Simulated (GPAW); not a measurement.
# The Sn K excitation threshold of SnO2 (Pnnm) under uniform strain

For each volume the threshold was computed as E(hole) − E(ground) plus the lowest empty eigenvalue of the hole cell (GPAW, LDA, 12-atom cell, total energies on 4×4×4 k points, the eigenvalue on 5×5×5, hole spin-paired). The values are raw; only their change is used. The threshold is the spectrum's zero, where absorption may be weak, not the visible edge.

| volume | ln(V/V₀) | threshold (eV) |
| --- | --- | --- |
| V × 0.94 | -0.06188 | 29254.919 |
| V × 0.97 | -0.03046 | ? |
| V × 1 | +0.00000 | 29254.770 |
| V × 1.03 | +0.02956 | 29254.838 |
| V × 1.06 | +0.05827 | 29254.940 |

**Question.** Fit a straight line in ln(V/V₀), give its slope, and predict the threshold at V × 0.97.

The means of the given rows are x̄ = +0.00649 and Ē = 29254.867 eV. Σ(x − x̄)(E − Ē) = 0.0001852 and Σ(x − x̄)² = 0.00793, so the slope is +0.02 eV, and the line passes the given rows within 0.097 eV. At x = -0.03046 it gives 29254.867 + (+0.02) × (-0.03695) = 29254.866 eV. The run gives 29254.799 eV, a miss of +0.067 eV over a total move of +0.021 eV. The rows bend away from the line, so the slope is only a mean over the range. It stands for the clamped-ion volume deformation potential of the lowest empty level of the hole cell on this mesh (the hole may pull it below the band edge) against the Sn 1s level, with the hole's relaxation included: the threshold rises by 0.000 eV for 1 % of expansion. The charged cell's image error also scales with the cell's size and isn't taken out.

Measured cost of this study's runs, whether or not they are used above (GPAW, LDA, SnO2, cutoff 500 eV), all on 4 MPI ranks of Intel Xeon Platinum 8488C (Sapphire Rapids), shared host:

| run | atoms | k-mesh | spectrum's k-mesh | empty bands | core hole | wall time |
| --- | --- | --- | --- | --- | --- | --- |
| SCF | 6 | 5×5×8 | – | – | – | 17 s |
| core-level spectrum | 12 | 4×4×4 | 5×5×5 | 93 | FCH | 90 s |
| core-level spectrum | 12 | 4×4×4 | 5×5×5 | 87 | FCH | 88 s |
| core-level spectrum | 12 | 4×4×4 | 5×5×5 | 90 | FCH | 91 s |
| core-level spectrum | 12 | 4×4×4 | 5×5×5 | 95 | FCH | 96 s |
| core-level spectrum | 12 | 4×4×4 | 5×5×5 | 98 | FCH | 97 s |

[Hosts, paths, dates, database ids (printed as entryN), source tags and the programs' standing remarks are cut or masked in the printed files.]

[Lists of maxima count a maximum above −3 eV only where it reaches 4 % of the highest in the window and stands out from its surroundings by 2 % of it (1.5 % where it reaches 55 %); shoulders and weaker maxima are passed over, and of the rest the first, up to two pre-edge ones and the few strongest are named.]
